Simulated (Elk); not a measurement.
# How the functional moves the magnetism of Ti2Co

How far do the magnetic results of Ti2Co hang on the functional?

Main program and level: Elk 11.2.3 (patched build); several functionals; all-electron APW+lo, Dirac cores, scalar-relativistic bands.

### Step 1. The starting structure

The structure is cubic, space group Fd-3m (No. 227). Conventional cell: a = 6.730 Å, b = 6.730 Å, c = 6.730 Å, α = 90.00°, β = 90.00°, γ = 90.00°. Ti has 6 Ti at 2.38 Å and 6 Co at 2.79 Å nearest. Co has 12 Ti at 2.79 Å and 4 Co at 2.91 Å nearest. Farther neighbours are not listed.

The Ti–Ti (2.38 Å) distance is far shorter than such contacts usually are: the cell is unrelaxed and compressed, and its state need not be the compound's.

### Step 2. Set 1 (LDA (Perdew-Wang)), start ferro ++

Each set takes another functional on the same cell and mesh.

The last three numbers of an atom's line are a seed field in its sphere. It points against the wanted moment and shrinks by the factor reducebf each loop.

Contents of elk.in:

```
tasks
  0

xctype
  3

rgkmax
  7.0

nempty
  12

swidth
  0.002

reducebf
  0.5

epsengy
  1e-05

maxscl
  100

lmaxi
  3

spinpol
  .true.

sppath
  './'

avec
  0.00000000000 6.35892840937 6.35892840937
  6.35892840937 0.00000000000 6.35892840937
  6.35892840937 6.35892840937 0.00000000000

atoms
  2
  'Ti.in'
  4
  0.6250000000 0.6250000000 0.6250000000   0.000000 0.000000 0.000000
  0.1250000000 0.6250000000 0.6250000000   0.000000 0.000000 0.000000
  0.6250000000 0.6250000000 0.1250000000   0.000000 0.000000 0.000000
  0.6250000000 0.1250000000 0.6250000000   0.000000 0.000000 0.000000
  'Co.in'
  2
  0.0000000000 0.0000000000 0.0000000000   0.000000 0.000000 -0.150000
  0.2500000000 0.2500000000 0.2500000000   0.000000 0.000000 -0.150000

ngridk
  6 6 6
```

Command:

```sh
$ OMP_NUM_THREADS=4 elk
```

Numbers of over 12 decimals in the logs are rounded to 6 here.

The program printed:

```text
Warning(gndstate): core states of species 2 leak from the muffin-tin :   0.4905652672E-03

--- INFO.OUT ---
┌─────────────────────────┐
│ Elk code version 11.2.3 │
└─────────────────────────┘

All units are atomic (Hartree, Bohr, etc.)

┌─────────────────────────────────────────────────┐
│ Ground-state run starting from atomic densities │
└─────────────────────────────────────────────────┘

Lattice vectors :
   0.000000000       6.358928409       6.358928409
   6.358928409       0.000000000       6.358928409
   6.358928409       6.358928409       0.000000000

Species : 1 (Ti)
 parameters loaded from : Ti.in
 name : titanium
 nuclear charge    :   -22.00000000
 electronic charge :    22.00000000
 atomic mass :    87256.20317
 muffin-tin radius :    2.223220700
 number of radial points in muffin-tin :    497
 inner part over the whole radius :   0.9901131470E-02
 number on inner part of muffin-tin    :    349
 approximate nuclear radius :   0.6805665174E-04
 number of mesh points to nuclear radius :    164
 atomic positions (lattice), magnetic fields (Cartesian) :
  1 :   0.00000000  0.00000000  0.00000000    0.00000000  0.00000000  0.00000000
  2 :   0.50000000  0.00000000  0.00000000    0.00000000  0.00000000  0.00000000
  3 :   0.00000000  0.00000000  0.50000000    0.00000000  0.00000000  0.00000000
  4 :   0.00000000  0.50000000  0.00000000    0.00000000  0.00000000  0.00000000

Species : 2 (Co)
 parameters loaded from : Co.in
 name : cobalt
 nuclear charge    :   -27.00000000
 electronic charge :    27.00000000
 atomic mass :    107428.6517
 muffin-tin radius :    2.400000000
 number of radial points in muffin-tin :    497
 inner part over the whole radius :   0.9997676968E-02
 number on inner part of muffin-tin    :    351
 approximate nuclear radius :   0.7243775530E-04
 number of mesh points to nuclear radius :    167
 atomic positions (lattice), magnetic fields (Cartesian) :
  1 :   0.37500000  0.37500000  0.37500000    0.00000000  0.00000000 -0.15000000
  2 :  -0.37500000 -0.37500000 -0.37500000    0.00000000  0.00000000 -0.15000000

Total number of atoms per unit cell :    6
Total muffin-tin volume :    299.9297072
 ratio of muffin-tin to unit cell volume :   0.5832270806

Spin treatment :
 spin-polarised
 global magnetic field (Cartesian) :    0.000000000       0.000000000       0.000000000
 collinear magnetisation in z-direction

Number of Bravais lattice symmetries :   48
Number of crystal symmetries         :   48
Crystal has inversion symmetry
Real symmetric eigensolver will be used

k-point grid :      6     6     6
k-point offset :    0.000000000       0.000000000       0.000000000
k-point set is reduced with full crystal symmetry group
Total number of k-points :       16

Muffin-tin radius times maximum |G+k| :    7.000000000
 using average radius
Maximum |G+k| for APW functions       :    3.067286898
Maximum (1/2)|G+k|²                   :    4.704124456
Maximum |G| for potential and density :    12.00000000
Constant for pseudocharge density :    7
 order of it for each species :   14  14
 order of it for pair densities of each species (exact exchange by exxq0 0: 14) :    9  11
Radial integration step length :    1

G-vector grid sizes :     35    35    35
Number of G-vectors :    15065

Maximum angular momentum used for
 APW functions            :    8
 outer part of muffin-tin :    6
 inner part of muffin-tin :    3

Number of empty states         :     72
Total number of valence states :    224
Total number of core states    :     64

Third-order local-orbitals added for an l without core states : T
Total number of local-orbitals :    116

Exchange-correlation functional :      3     0     0
 Perdew-Wang/Ceperley-Alder, Phys. Rev. B 45, 13244 (1992)
 gradient requirement :    0
 local density approximation (LDA)

Smearing type :    3
 Fermi-Dirac
Smearing width :   0.2000000000E-02
Effective electronic temperature (K) :    631.5500496

Mixing type :    3
 Broyden mixing, J. Phys. A: Math. Gen. 17, L317 (1984)

Kohn-Sham potential initialised from atomic data

┌──────────────────────────────┐
│ Self-consistent loop started │
└──────────────────────────────┘

┌─────────────────┐
│ Loop number : 1 │
└─────────────────┘

Energies :
 Fermi                       :     0.260722
 sum of occupied eigenvalues :     -3591.3059058314
 electron kinetic            :      6240.4412695760
 core electron kinetic       :      5711.8638988605
 Coulomb                     :     -12154.703025201
 Coulomb potential           :     -9487.1108151832
 nuclear-nuclear             :     -1102.3343862975
 electron-nuclear            :     -12659.592708007
 Hartree                     :      1607.2240691031
 Madelung                    :     -7411.1476176095
 xc potential                :     -344.36163758335
 xc effective B-field        :    -0.256075
 external B-field            :      0.000000
 exchange                    :     -262.93504391880
 correlation                 :     -11.865904217686
 electron entropic           :    -0.20904994491466E-02
 total energy                :     -6189.0647942610
 (external B-field energy excluded from total)

Density of states at Fermi energy :    154.8499977
 (states/Hartree/unit cell)

Estimated indirect band gap :   0.9420813245E-03
 from k-point 2 to k-point 8
Estimated direct band gap   :   0.4405021178E-02
 at k-point 2

Charges :
 core                        :    64.00000000
 valence                     :    78.00000000
 interstitial                :    8.384197279
 muffin-tins (core leakage)
  species : 1 (Ti)
   atom 1                    :    21.07706478     ( -0.3463229827E-05)
   atom 2                    :    21.07706478     ( -0.3463229827E-05)
   atom 3                    :    21.07706478     ( -0.3463229827E-05)
   atom 4                    :    21.07706478     ( -0.3463229827E-05)
  species : 2 (Co)
   atom 1                    :    24.65377179     (  0.5166397343E-03)
   atom 2                    :    24.65377179     (  0.5166397343E-03)
 total in muffin-tins        :    133.6158027
 total calculated charge     :    141.9981518
 total charge                :    142.0000000
 error                       :   0.1848223566E-02

Moments :
 interstitial                :  -0.3253405253
 muffin-tins
  species : 1 (Ti)
   atom 1                    :  -0.1914314829
   atom 2                    :  -0.1914314829
   atom 3                    :  -0.1914314829
   atom 4                    :  -0.1914314829
  species : 2 (Co)
   atom 1                    :    2.571405870
   atom 2                    :    2.571405870
 total in muffin-tins        :    4.377085808
 total moment                :    4.051745282

[... earlier loops left out ...]

┌──────────────────┐
│ Loop number : 37 │
└──────────────────┘

Energies :
 Fermi                       :     0.341349
 sum of occupied eigenvalues :     -3581.0595338739
 electron kinetic            :      6261.3511083724
 core electron kinetic       :      5712.8323882883
 Coulomb                     :     -12175.101778005
 Coulomb potential           :     -9476.5566755202
 nuclear-nuclear             :     -1102.3343862975
 electron-nuclear            :     -12710.962896465
 Hartree                     :      1638.1955047573
 Madelung                    :     -7436.8234402452
 xc potential                :     -365.85064219785
 xc effective B-field        :    -0.33271634829440E-02
 external B-field            :      0.000000
 exchange                    :     -264.52836048885
 correlation                 :     -11.933596033839
 electron entropic           :    -0.38802036406493E-02
 total energy                :     -6190.2165063593
 (external B-field energy excluded from total)

Density of states at Fermi energy :    298.4898919
 (states/Hartree/unit cell)

Estimated indirect band gap :   0.2385621563E-03
 from k-point 9 to k-point 6
Estimated direct band gap   :   0.2402067820E-02
 at k-point 12

Charges :
 core                        :    64.00000000
 valence                     :    78.00000000
 interstitial                :    7.764319316
 muffin-tins (core leakage)
  species : 1 (Ti)
   atom 1                    :    20.44821844     ( -0.3463374345E-05)
   atom 2                    :    20.44821844     ( -0.3463374345E-05)
   atom 3                    :    20.44821844     ( -0.3463374345E-05)
   atom 4                    :    20.44821844     ( -0.3463374345E-05)
  species : 2 (Co)
   atom 1                    :    26.22140346     (  0.4905652672E-03)
   atom 2                    :    26.22140346     (  0.4905652672E-03)
 total in muffin-tins        :    134.2356807
 total calculated charge     :    141.9982346
 total charge                :    142.0000000
 error                       :   0.1765357772E-02

Moments :
 interstitial                :  -0.1620227851E-01
 muffin-tins
  species : 1 (Ti)
   atom 1                    :   0.3093034134E-01
   atom 2                    :   0.3093034134E-01
   atom 3                    :   0.3093034134E-01
   atom 4                    :   0.3093034134E-01
  species : 2 (Co)
   atom 1                    :   0.2892729830
   atom 2                    :   0.2892729830
 total in muffin-tins        :   0.7022673313
 total moment                :   0.6860650527

┌──────────────────────────────┐
│ Self-consistent loop stopped │
└──────────────────────────────┘

Warning : core states of species 2 leak from the muffin-tin :   0.4905652672E-03

Wrote STATE.OUT
```

Elapsed: 2.5 min, on 4 threads of Arm Neoverse V2, shared host; peak memory 0.39 GiB.

Spin moment in the muffin-tin sphere by atom:

```tsv
atom	spin moment in the muffin-tin sphere (μB)
Ti1	0.031
Ti2	0.031
Ti3	0.031
Ti4	0.031
Co5	0.289
Co6	0.289
```

This step gave:

```yaml
magnetization: 0.6861 μB
final_state: ferromagnetic
```

After 37 cycles the largest moment stands at 0.289 μB.

### Step 3. Set 1 (LDA (Perdew-Wang)), start antiferro +-

The second start gives the energy difference between the two end states, the quantity that is followed from set to set.

elk.in: that of step 2 with these lines changed.

```diff
@@ -49,3 +49,3 @@
   0.0000000000 0.0000000000 0.0000000000   0.000000 0.000000 -0.150000
-  0.2500000000 0.2500000000 0.2500000000   0.000000 0.000000 -0.150000
+  0.2500000000 0.2500000000 0.2500000000   0.000000 0.000000 0.150000
```

Command:

```sh
$ OMP_NUM_THREADS=4 elk
```

The program printed:

```text
Info(gndstate): no moment of its own; a second start begins; STATE.OUT holds the state before
Info(gndstate): the second start gave no lower state; one of another order, or behind a
 stronger field, isn't excluded
Warning(gndstate): core states of species 2 leak from the muffin-tin :   0.4906500780E-03

--- INFO.OUT ---
┌─────────────────────────┐
│ Elk code version 11.2.3 │
└─────────────────────────┘

All units are atomic (Hartree, Bohr, etc.)

┌─────────────────────────────────────────────────┐
│ Ground-state run starting from atomic densities │
└─────────────────────────────────────────────────┘

Lattice vectors :
   0.000000000       6.358928409       6.358928409
   6.358928409       0.000000000       6.358928409
   6.358928409       6.358928409       0.000000000

Species : 1 (Ti)
 muffin-tin radius :    2.223220700
 atomic positions (lattice), magnetic fields (Cartesian) :
  1 :   0.00000000  0.00000000  0.00000000    0.00000000  0.00000000  0.00000000
  2 :   0.50000000  0.00000000  0.00000000    0.00000000  0.00000000  0.00000000
  3 :   0.00000000  0.00000000  0.50000000    0.00000000  0.00000000  0.00000000
  4 :   0.00000000  0.50000000  0.00000000    0.00000000  0.00000000  0.00000000

Species : 2 (Co)
 muffin-tin radius :    2.400000000
 atomic positions (lattice), magnetic fields (Cartesian) :
  1 :   0.37500000  0.37500000  0.37500000    0.00000000  0.00000000 -0.15000000
  2 :  -0.37500000 -0.37500000 -0.37500000    0.00000000  0.00000000  0.15000000

Total number of atoms per unit cell :    6
Total muffin-tin volume :    299.9297072
 ratio of muffin-tin to unit cell volume :   0.5832270806

Spin treatment :
 spin-polarised
 global magnetic field (Cartesian) :    0.000000000       0.000000000       0.000000000
[...]
xc effective B-field        :    -0.61105360906775E-09
 external B-field            :      0.000000
 exchange                    :     -264.52616717304
 correlation                 :     -11.933843233136
 electron entropic           :    -0.39896035262454E-02
 total energy                :     -6190.2164957628
 (external B-field energy excluded from total)

Density of states at Fermi energy :    306.0002988
 (states/Hartree/unit cell)

Estimated indirect band gap :   0.4840337749E-03
 from k-point 9 to k-point 12
Estimated direct band gap   :   0.1343589964E-02
 at k-point 9

Charges :
 core                        :    64.00000000
 valence                     :    78.00000000
 interstitial                :    7.764896189
 muffin-tins (core leakage)
  species : 1 (Ti)
   atom 1                    :    20.44747848     ( -0.3463374142E-05)
   atom 2                    :    20.44747848     ( -0.3463374142E-05)
   atom 3                    :    20.44747848     ( -0.3463374142E-05)
   atom 4                    :    20.44747848     ( -0.3463374142E-05)
  species : 2 (Co)
   atom 1                    :    26.22259495     (  0.4906500780E-03)
   atom 2                    :    26.22259495     (  0.4906500780E-03)
 total in muffin-tins        :    134.2351038
 total calculated charge     :    141.9982389
 total charge                :    142.0000000
 error                       :   0.1761137805E-02

Moments :
 interstitial                :   0.6364316556E-20
 muffin-tins
  species : 1 (Ti)
   atom 1                    :   0.2240972162E-24
   atom 2                    :   0.2240972162E-24
   atom 3                    :   0.2240972162E-24
   atom 4                    :   0.2240972162E-24
  species : 2 (Co)
   atom 1                    :   0.1279101636E-03
   atom 2                    :  -0.1279101636E-03
 total in muffin-tins        :    0.000000000
 total moment                :   0.6364316556E-20

┌──────────────────────────────┐
│ Self-consistent loop stopped │
└──────────────────────────────┘

Warning : core states of species 2 leak from the muffin-tin :   0.4906500780E-03

Wrote STATE.OUT
```

Elapsed: 4.4 min, on 4 threads; peak memory 0.39 GiB.

The moments died away, and this build then starts once more from a stronger push, within the same count of loops. That gave no lower state.

Spin moment in the muffin-tin sphere by atom:

```tsv
atom	spin moment in the muffin-tin sphere (μB)
Ti1	0.0000
Ti2	0.0000
Ti3	0.0000
Ti4	0.0000
Co5	0.0001
Co6	-0.0001
```

Read from the output:

```
final state : non-magnetic
```

This start lies +0.1 meV a seeded atom from the first; its moments have collapsed.

### Step 4. Set 2 (PBE), start ferro ++

elk.in: that of step 3 with these lines changed.

```diff
@@ -4,3 +4,3 @@
 xctype
-  3
+  20
 
@@ -49,3 +49,3 @@
   0.0000000000 0.0000000000 0.0000000000   0.000000 0.000000 -0.150000
-  0.2500000000 0.2500000000 0.2500000000   0.000000 0.000000 0.150000
+  0.2500000000 0.2500000000 0.2500000000   0.000000 0.000000 -0.150000
```

Command:

```sh
$ OMP_NUM_THREADS=4 elk
```

The program printed:

```text
Warning(gndstate): core states of species 2 leak from the muffin-tin :   0.4686766498E-03

--- INFO.OUT ---
┌─────────────────────────┐
│ Elk code version 11.2.3 │
└─────────────────────────┘

All units are atomic (Hartree, Bohr, etc.)

┌─────────────────────────────────────────────────┐
│ Ground-state run starting from atomic densities │
└─────────────────────────────────────────────────┘

Lattice vectors :
   0.000000000       6.358928409       6.358928409
   6.358928409       0.000000000       6.358928409
[...]
muffin-tins
  species : 1 (Ti)
   atom 1                    :   0.4711984997E-01
   atom 2                    :   0.4711984997E-01
   atom 3                    :   0.4711984997E-01
   atom 4                    :   0.4711984997E-01
  species : 2 (Co)
   atom 1                    :   0.5716213950
   atom 2                    :   0.5716213950
 total in muffin-tins        :    1.331722190
 total moment                :    1.260384767

┌──────────────────────────────┐
│ Self-consistent loop stopped │
└──────────────────────────────┘

Warning : core states of species 2 leak from the muffin-tin :   0.4686766498E-03

Wrote STATE.OUT

[key lines of the parts left out:]
total energy                :     -6202.0730760302
```

Elapsed: 3.8 min, on 4 threads; peak memory 0.5 GiB; 15 min of CPU time.

This step gave:

| Item | Value |
| --- | --- |
| magnetization | 1.260 μB |
| final state | ferromagnetic |
| largest moment | 0.5716 μB |

The largest moment moves by +0.28 μB from set 1, at 1.5 times its CPU time.

### Step 5. Set 2 (PBE), start antiferro +-

elk.in: that of step 4 with these lines changed.

```diff
@@ -49,3 +49,3 @@
   0.0000000000 0.0000000000 0.0000000000   0.000000 0.000000 -0.150000
-  0.2500000000 0.2500000000 0.2500000000   0.000000 0.000000 -0.150000
+  0.2500000000 0.2500000000 0.2500000000   0.000000 0.000000 0.150000
```

Command:

```sh
$ OMP_NUM_THREADS=4 elk
```

The program printed:

```text
Info(gndstate): no moment of its own; a second start begins; STATE.OUT holds the state before
Info(gndstate): the second start gave no lower state; one of another order, or behind a
 stronger field, isn't excluded
Warning(gndstate): core states of species 2 leak from the muffin-tin :   0.4689966140E-03

--- INFO.OUT ---
┌─────────────────────────┐
│ Elk code version 11.2.3 │
└─────────────────────────┘

All units are atomic (Hartree, Bohr, etc.)

┌─────────────────────────────────────────────────┐
[...]
muffin-tins
  species : 1 (Ti)
   atom 1                    :  -0.3217341350E-25
   atom 2                    :  -0.3217341350E-25
   atom 3                    :  -0.3217341350E-25
   atom 4                    :  -0.3217341350E-25
  species : 2 (Co)
   atom 1                    :   0.7761067519E-04
   atom 2                    :  -0.7761067519E-04
 total in muffin-tins        :    0.000000000
 total moment                :  -0.1055996973E-20

┌──────────────────────────────┐
│ Self-consistent loop stopped │
└──────────────────────────────┘

Warning : core states of species 2 leak from the muffin-tin :   0.4689966140E-03

Wrote STATE.OUT

[key lines of the parts left out:]
total energy                :     -6202.0726745995
```

It took 8.7 min on 4 threads; peak memory 0.51 GiB; 34 min of CPU time.

The moments died away, and this build then starts once more from a stronger push, within the same count of loops. That gave no lower state.

Numbers from this step:

```yaml
final_state: non-magnetic
```

This start lies +5.5 meV a seeded atom from the first, a change of +5.3 meV since set 1; its moments have collapsed.

(Part 1 of 2 ends here.)

[Logs and program files are shortened in this print: banners, set-up blocks, solver, clock and traceback lines can be left out without a mark of their own.]

[Logs are printed without paths, hosts, clocks, repeated set-up lines and the standing remarks that a program may print on its own settings, such as how far it seeks lower states.]

[Hosts, paths, dates, database ids (printed as entryN), source tags and the programs' standing remarks are cut or masked in the printed files.]

[Where a cell is said to come from a database of computed structures, the database is the Materials Project.]
